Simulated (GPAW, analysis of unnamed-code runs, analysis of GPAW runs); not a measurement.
# C-H pair in GaAs: local vibrational mode against experiment (GPAW), part 2 of 2

Aim: the local vibrational mode of the C-H pair in GaAs, to be set beside the measurement. Set-up: PBE, plane waves 500 eV, 32-site cell, PBE lattice, k: the zone centre alone. The model is a cell of 32 host atoms with C put on another atom's site and H put in between. The frequencies come from force constants among the defect atom and its neighbours, with the masses of the isotopes named.

GPAW 26.7.0; PBE, plane waves 500 eV, 32-site cell, PBE lattice, k: the zone centre alone.

So far: Starting point; Relaxation, charge 0.

### Step 3. Atom Ga3 moved by 0.015 A along x

Force constants come from the forces after small displacements; symmetry gives the rest. One such run is shown.

This step: GPAW plane-wave PAW DFT, PBE; single point of a defect supercell.

run.py

```python
import numpy as np
from ase.io import read, write
from ase.parallel import parprint, world
from gpaw import GPAW, PW

atoms = read('POSCAR')
calc = GPAW(mode=PW(500),
            xc='PBE',
            kpts={'size': (1, 1, 1), 'gamma': True},
            occupations={'name': 'fermi-dirac', 'width': 0.01},
            nbands=72,
            convergence={'density': 1e-06, 'forces': 0.0001},
            maxiter=150,
            symmetry='off',
            txt='gpaw.txt')
atoms.calc = calc
energy = atoms.get_potential_energy()
forces = atoms.get_forces()
parprint(f'Energy: {energy:.6f} eV, largest force {np.linalg.norm(forces, axis=1).max():.4f} eV/A')
calc.write('gs.gpw')
write('final.xyz', atoms)
for s in range(calc.get_number_of_spins()):
    parprint('Levels (eV), spin', s, calc.get_eigenvalues(kpt=0, spin=s)[-16:].round(3))
```

POSCAR

```
Ga As C  As H 
 1.0000000000000000
    -5.7666910817914703    5.7666910817914712   -5.7666910817914774
     5.7666910817914729    5.7666910817914792    5.7666910817914951
     5.7666910817914765   -5.7666910817914800   -5.7666910817914951
 Ga  As  C   As  H  
  16  14   1   1   1
Direct
  0.0048636348994937 -0.0014828841841383 -0.0014375861100270
 -0.0027977448022047  0.2467049760116573  0.7524587624783925
  0.0511573024834813  0.5013335063375504  0.5013250352751494
[... 6 atom lines left out ...]
  0.5234615739226025  0.2857429393440127  0.2858177430735483
[... 4 atom lines left out ...]
  0.7375675122307169  0.4996920832292642  0.7138219399332210
  0.7377833968658301  0.7137622809372534  0.4999443500802825
 -0.0088097210825834 -0.0120251109373548  0.7413911078919470
 -0.0008196867029910  0.2428835982601102  0.4999132447206476
 -0.0007242853728000  0.5000137208848439  0.2429202301859420
 -0.0090151994033715  0.7412562194457027 -0.0120300132287372
[... 3 atom lines left out ...]
  0.2564320776032637  0.7570435364198105  0.7571204652848574
[... 6 atom lines left out ...]
  0.7133365099075285  0.4996567189281236  0.4998131916760478
  0.7495933584250757  0.7465971219777026  0.2584195856624681
  0.8234465558583064  0.4993841891571147  0.4997815955670459
```

Started as:

```console
OMP_NUM_THREADS=1 gpaw python run.py > stdout
```

Output:

```text
__  _  _
 | _ |_)|_||  |
 |__||  | ||/\| - 26.7.0

Input parameters:
  mode=PW(ecut=500.0),
  convergence={'density': 1e-06, 'forces': 0.0001},
  kpts=MonkhorstPack(size=(1, 1, 1), gamma=True),
  maxiter=150,
  nbands=72,
  occupations=Occupations(name='fermi-dirac', width=0.01),
  symmetry=Symmetry(point_group=False, time_reversal=False),
  xc=XC(name='PBE')

Diagonalizing LCAO Hamiltonian
Converting LCAO to pw mode

                               Ga As

                                     Ga
                           As
                        Ga
                             As As
                             Ga
                 Ga As            As
                    Ga         Ga Ga
                       GaAs         Ga As
             As           HC  As
                            Ga
                  As         Ga As
               Ga                Ga
                       As
                     Ga  As
                            As
                          Ga

Atoms  # Å, Bohr magnetons
|    | symbol |         x |         y |         z |    initial magnetic moments |
|----|--------|-----------|-----------|-----------|-----------------------------|
|  0 |     Ga | -0.044889 |  0.027786 | -0.028308 | ( 0.0000,  0.0000,  0.0000) |
|  1 |     Ga |  5.778002 | -2.932660 | -2.900392 | ( 0.0000,  0.0000,  0.0000) |
|  2 |     Ga |  5.487014 |  0.295057 | -0.294960 | ( 0.0000,  0.0000,  0.0000) |
|  3 |     Ga |  5.779309 |  2.900195 |  2.932506 | ( 0.0000,  0.0000,  0.0000) |
|  4 |     Ga |  2.931028 | -2.866010 | -5.754587 | ( 0.0000,  0.0000,  0.0000) |
|  5 |     Ga |  2.855911 |  0.012914 | -2.909637 | ( 0.0000,  0.0000,  0.0000) |
|  6 |     Ga |  2.855949 |  2.909523 | -0.013694 | ( 0.0000,  0.0000,  0.0000) |
|  7 |     Ga |  2.930865 |  5.752068 |  2.866515 | ( 0.0000,  0.0000,  0.0000) |
|  8 |     Ga | -0.030637 |  0.042068 | -5.795983 | ( 0.0000,  0.0000,  0.0000) |
|  9 |     Ga |  0.277373 |  3.018210 | -3.019073 | ( 0.0000,  0.0000,  0.0000) |
| 10 |     Ga | -0.029482 |  5.795254 | -0.043245 | ( 0.0000,  0.0000,  0.0000) |
| 11 |     Ga |  5.751676 |  2.909568 | -2.910926 | ( 0.0000,  0.0000,  0.0000) |
| 12 |     Ga | -2.900423 |  2.834082 | -5.753193 | ( 0.0000,  0.0000,  0.0000) |
| 13 |     Ga | -2.900805 |  5.753556 | -2.835508 | ( 0.0000,  0.0000,  0.0000) |
| 14 |     Ga |  2.744637 |  3.018503 | -5.488145 | ( 0.0000,  0.0000,  0.0000) |
| 15 |     Ga |  2.744502 |  5.487591 | -3.021547 | ( 0.0000,  0.0000,  0.0000) |
| 16 |     As |  4.256831 | -4.395522 | -4.293916 | ( 0.0000,  0.0000,  0.0000) |
| 17 |     As |  4.288207 | -1.486937 | -1.477484 | ( 0.0000,  0.0000,  0.0000) |
| 18 |     As |  4.288447 |  1.478402 |  1.486755 | ( 0.0000,  0.0000,  0.0000) |
| 19 |     As |  4.257210 |  4.291981 |  4.395957 | ( 0.0000,  0.0000,  0.0000) |
| 20 |     As |  1.418980 | -1.431902 | -4.347019 | ( 0.0000,  0.0000,  0.0000) |
| 21 |     As |  1.442609 |  1.447149 | -1.447638 | ( 0.0000,  0.0000,  0.0000) |
| 22 |     As |  1.418865 |  4.345737 |  1.431776 | ( 0.0000,  0.0000,  0.0000) |
| 23 |     As |  7.252951 |  1.478321 | -1.479208 | ( 0.0000,  0.0000,  0.0000) |
| 24 |     As | -1.372489 |  1.506286 | -4.292901 | ( 0.0000,  0.0000,  0.0000) |
| 25 |     As | -1.372091 |  4.293567 | -1.508038 | ( 0.0000,  0.0000,  0.0000) |
| 26 |     As |  4.316841 |  1.447584 | -4.323711 | ( 0.0000,  0.0000,  0.0000) |
| 27 |     As |  4.316465 |  4.322689 | -1.449562 | ( 0.0000,  0.0000,  0.0000) |
| 28 |     As | -4.335318 |  4.346141 | -4.346918 | ( 0.0000,  0.0000,  0.0000) |
| 29 |     As |  1.471793 |  1.506569 | -7.138659 | ( 0.0000,  0.0000,  0.0000) |
| 30 |      C |  1.650043 |  4.112689 | -4.114494 | ( 0.0000,  0.0000,  0.0000) |
| 31 |     As |  1.472948 |  7.137842 | -1.507504 | ( 0.0000,  0.0000,  0.0000) |
| 32 |      H |  1.013319 |  4.746270 | -4.750854 | ( 0.0000,  0.0000,  0.0000) |

Unit cell  # Å
| periodic |         x |         y |         z |  lengths |     angles |
|----------|-----------|-----------|-----------|----------|------------|
|      yes | -5.766691 |  5.766691 | -5.766691 | 9.988202 | 109.471221 |
|      yes |  5.766691 |  5.766691 |  5.766691 | 9.988202 | 109.471221 |
|      yes |  5.766691 | -5.766691 | -5.766691 | 9.988202 | 109.471221 |

Number of symmetries: 1
Symmetry operations  # r_c * U_cc + t_c -> r_c
|   | kind |            matrix            |
|---|------|------------------------------|
| 0 |  E   |  1, 0, 0,  0, 1, 0,  0, 0, 1 |

BZ-sampling:
  Number of BZ points: 1
  Number of IBZ points: 1

  Monkhorst-Pack size: [1, 1, 1]
  Monkhorst-Pack shift: [0, 0, 0]

K-points  # in reciprocal-cell coordinates
|   |                                coordinates |     weight |
|---|--------------------------------------------|------------|
| 0 | (  0.00000000,   0.00000000,   0.00000000) | 1.00000000 |

Plane wave coefficients: 9739
Cutoff: 500.0 eV

Spin-components: 1 (collinear spins)
Bands:           72
Projectors:      163
Spin-degeneracy: 2
Datatype:        float64

Density:
  Valence electrons: 128.0
  Components: 1
  Grid points: [54 54 54]
  Charge: 0.0  # |e|

Potential:
  Grid points: [54 54 54]

species:
  Ga:
    name:    Gallium
    Z:       31.0
    valence: 3
    core:    28
[...]
|    p |        |      24.631 |    1.164 |
    |    d |        |       0.000 |    1.164 |

    Using partial waves for Ga as LCAO basis

  As:
    name:    Arsenic
    Z:       33.0
    valence: 5
    core:    28
    charge:  0.0  # [|e|]
    compensation charges:
      type: gauss
      rc: 0.33  # [Å]
      lmax: 2
    cutoffs:
      filter: 1.87  # [Å]
      core: 2.96  # [Å]
    projectors
    | kind |    occ | energy [eV] | rcut [Å] |
    |------|--------|-------------|----------|
    |   4s |  2.000 |     -14.487 |    1.058 |
    |   4p |  3.000 |      -5.196 |    1.058 |
    |    s |        |      12.725 |    1.058 |
    |    p |        |      22.016 |    1.058 |
    |    d |        |       0.000 |    1.058 |

    Using partial waves for As as LCAO basis

  C:
    name:    Carbon
    Z:       6.0
    valence: 4
    core:    2
    charge:  0.0  # [|e|]
    compensation charges:
      type: gauss
      rc: 0.20  # [Å]
      lmax: 2
    cutoffs:
      filter: 1.14  # [Å]
      core: 1.14  # [Å]
    projectors
    | kind |    occ | energy [eV] | rcut [Å] |
    |------|--------|-------------|----------|
    |   2s |  2.000 |     -13.751 |    0.635 |
    |   2p |  2.000 |      -5.284 |    0.635 |
    |    s |        |      13.461 |    0.635 |
    |    p |        |      21.927 |    0.635 |
    |    d |        |       0.000 |    0.635 |

    Using partial waves for C as LCAO basis

  H:
    name:    Hydrogen
    Z:       1.0
    valence: 1
    core:    0
    charge:  0.0  # [|e|]
    compensation charges:
      type: gauss
      rc: 0.15  # [Å]
      lmax: 2
    cutoffs:
      filter: 0.85  # [Å]
      core: 0.53  # [Å]
    projectors
    | kind |    occ | energy [eV] | rcut [Å] |
    |------|--------|-------------|----------|
    |   1s |  1.000 |      -6.494 |    0.476 |
    |    s |        |      20.717 |    0.476 |
    |    p |        |       0.000 |    0.476 |

    Using partial waves for H as LCAO basis

Reference energy: -1769739.466743  # eV

eigensolver:
  PPCG
  Converge bands: occupied
  niter=2

density mixing:
  MSR1-Mixer
  Pratt-step length: 0.05
  Maximum mixing coefficient: 0.75
  Old densities: 10
  SVD Regularization: 0.005
  Good broyden scale: 1.0
  Trust region scale: 1.0
  Backstep threshold: 4.0
  History deletion threshold: 6.0
  Fourier metric: weight=20.0, sigma=0.015

occupation numbers:
  Fermi-Dirac:
    width: 0.0100  # eV

poisson solver:
  ecut: 4000.0  # eV

xc functional:
  name: PBE with 2 nearest neighbor stencil

convergence criteria:
- Maximum integral of absolute [dens]ity change: 1e-06 electrons / valence electron
- Maximum change in the atomic [forces] across last 2 cycles: 0.0001 eV/Ang OR
Maximum error relative to the maximum force is below inf
- Maximum [total energy] change in last 3 cyles: 0.0005 eV / valence electron
- Maximum integral of absolute [eigenst]ate change: 4e-08 eV^2 / valence electron
maximum number of iterations: 150

SCF iterations
|iter     | |      energy | eigst |  dens |force |
|---------|-|-------------|-------|-------|------|
|iter:   1| | -137.885540 | -0.51 |       |      |
|iter:   2| | -136.769391 | -2.19 | -0.82 |      |
|iter:   3| | -133.548701 | -1.24 | -0.86 |      |
|iter:   4| | -133.602013 | -2.11 | -1.32 |      |
|iter:   5| | -133.547015c| -2.51 | -1.75 |      |
|iter:   6| | -133.540692c| -3.43 | -2.05 |      |
|iter:   7| | -133.539815c| -4.44 | -2.61 |      |
|iter:   8| | -133.539772c| -5.15 | -3.04 |      |
|iter:   9| | -133.539791c| -5.82 | -3.36 |      |
|iter:  10| | -133.539790c| -6.89 | -3.81 |      |
|iter:  11| | -133.539799c| -7.80c| -4.25 |      |
|iter:  12| | -133.539799c| -7.90c| -4.72 |      |
|iter:  13| | -133.539800c| -8.28c| -5.17 |      |
|iter:  14| | -133.539800c| -8.86c| -5.63 |      |
|iter:  15| | -133.539800c| -9.40c| -5.91 |      |
|iter:  16| | -133.539800c| -9.75c| -6.23c|      |
|iter:  17| | -133.539800c| -9.96c| -6.63c|-4.69c|

Converged in 17 steps
Energy contributions relative to reference atoms: (reference = -1769739.466743)

Energy contributions:
  Kinetic:         287.779997
  Coulomb:        -255.200747
  Zero:              0.320710
  External:          0.000000
  Xc:             -166.437163
  Entropy:          -0.005194
  Spinorbit:         0.000000
  ----------------------------
  Free energy:    -133.542397
  Extrapolated:   -133.539800

dipole moment: (-79.851990, 79.432705, -79.616705)  # |e|*Ang

Fermi level: 4.238
Eigenvalues  # (at kpt = [0.000, 0.000, 0.000])
| band index |      eig [eV] | occ [0-2] |
|------------|---------------|-----------|
|          0 |        -8.050 |     2.000 |
|        ... |               |           |
|         56 |         3.168 |     2.000 |
|         57 |         3.169 |     2.000 |
|         58 |         3.247 |     2.000 |
|         59 |         3.252 |     2.000 |
|         60 |         3.360 |     2.000 |
|         61 |         4.128 |     2.000 |
|         62 |         4.194 |     1.977 |
|         63 |         4.196 |     1.971 |
|         64 |         4.274 |     0.052 |
|         65 |         5.397 |     0.000 |
|         66 |         5.711 |     0.000 |
|         67 |         5.782 |     0.000 |
|         68 |         5.787 |     0.000 |
|         69 |         5.980 |     0.000 |
|         70 |         5.982 |     0.000 |
|         71 |         6.448 |     0.000 |

Gap: 0.078 eV
Transition (v -> c):
  (s=0, k=0, n=63, [0.00, 0.00, 0.00]) -> (s=0, k=0, n=64, [0.00, 0.00, 0.00])
No difference between direct/indirect transitions

Forces  # eV/Ang
|        x |        y |        z |
|----------|----------|----------|
| -0.00511 |  0.00188 | -0.00299 |  # Ga   0
| -0.00968 |  0.00206 |  0.00311 |  # Ga   1
| -0.12069 | -0.04174 |  0.04440 |  # Ga   2
| -0.01082 | -0.00300 | -0.00263 |  # Ga   3
|  0.00428 |  0.00380 |  0.00048 |  # Ga   4
|  0.00566 | -0.00325 |  0.00315 |  # Ga   5
|  0.00537 | -0.00481 |  0.00240 |  # Ga   6
|  0.00564 |  0.00219 | -0.00351 |  # Ga   7
|  0.00291 |  0.00452 | -0.00210 |  # Ga   8
| -0.00264 |  0.00232 | -0.00209 |  # Ga   9
[...]
|  0.00015 | -0.00442 |  0.00494 |  # As  28
| -0.00110 | -0.00129 |  0.00072 |  # As  29
|  0.00626 | -0.00468 |  0.00343 |  # C   30
|  0.00021 | -0.00088 | -0.00035 |  # As  31
| -0.00817 |  0.00470 | -0.00169 |  # H   32

# Writing to gs.gpw (mode='')
```

The run converged, but on settings that a careful run would not use, so its numbers are not the defect's.

### Step 4. Local vibrational modes

Analysis of the runs above: force constants by central differences of GPAW plane-wave PAW DFT, PBE forces among the atoms nearest to a defect, the others at rest.

The run converged, but on settings that a careful run would not use, so its numbers are not the defect's.

### Step 5. Outcome

This set-up is not sound: the zone centre alone in a small cell. For the record: C-H stretch, 1H: computed 2930 cm⁻¹, measured 2635.15 cm⁻¹; 295 cm⁻¹ (11 %) above the measurement. C-D stretch, 2H: computed 2150 cm⁻¹, measured 1968.55 cm⁻¹; 181 cm⁻¹ (9 %) above the measurement.

[Logs are printed without paths, hosts, clocks, repeated set-up lines and the standing remarks that a program may print on its own settings, such as how far it seeks lower states.]

[Hosts, paths, dates, database ids (printed as entryN), source tags and the programs' standing remarks are cut or masked in the printed files.]

[For some hosts the program warned that the k-mesh of the response run may be too coarse for force constants and the static dielectric constant; such warnings are not shown here.]
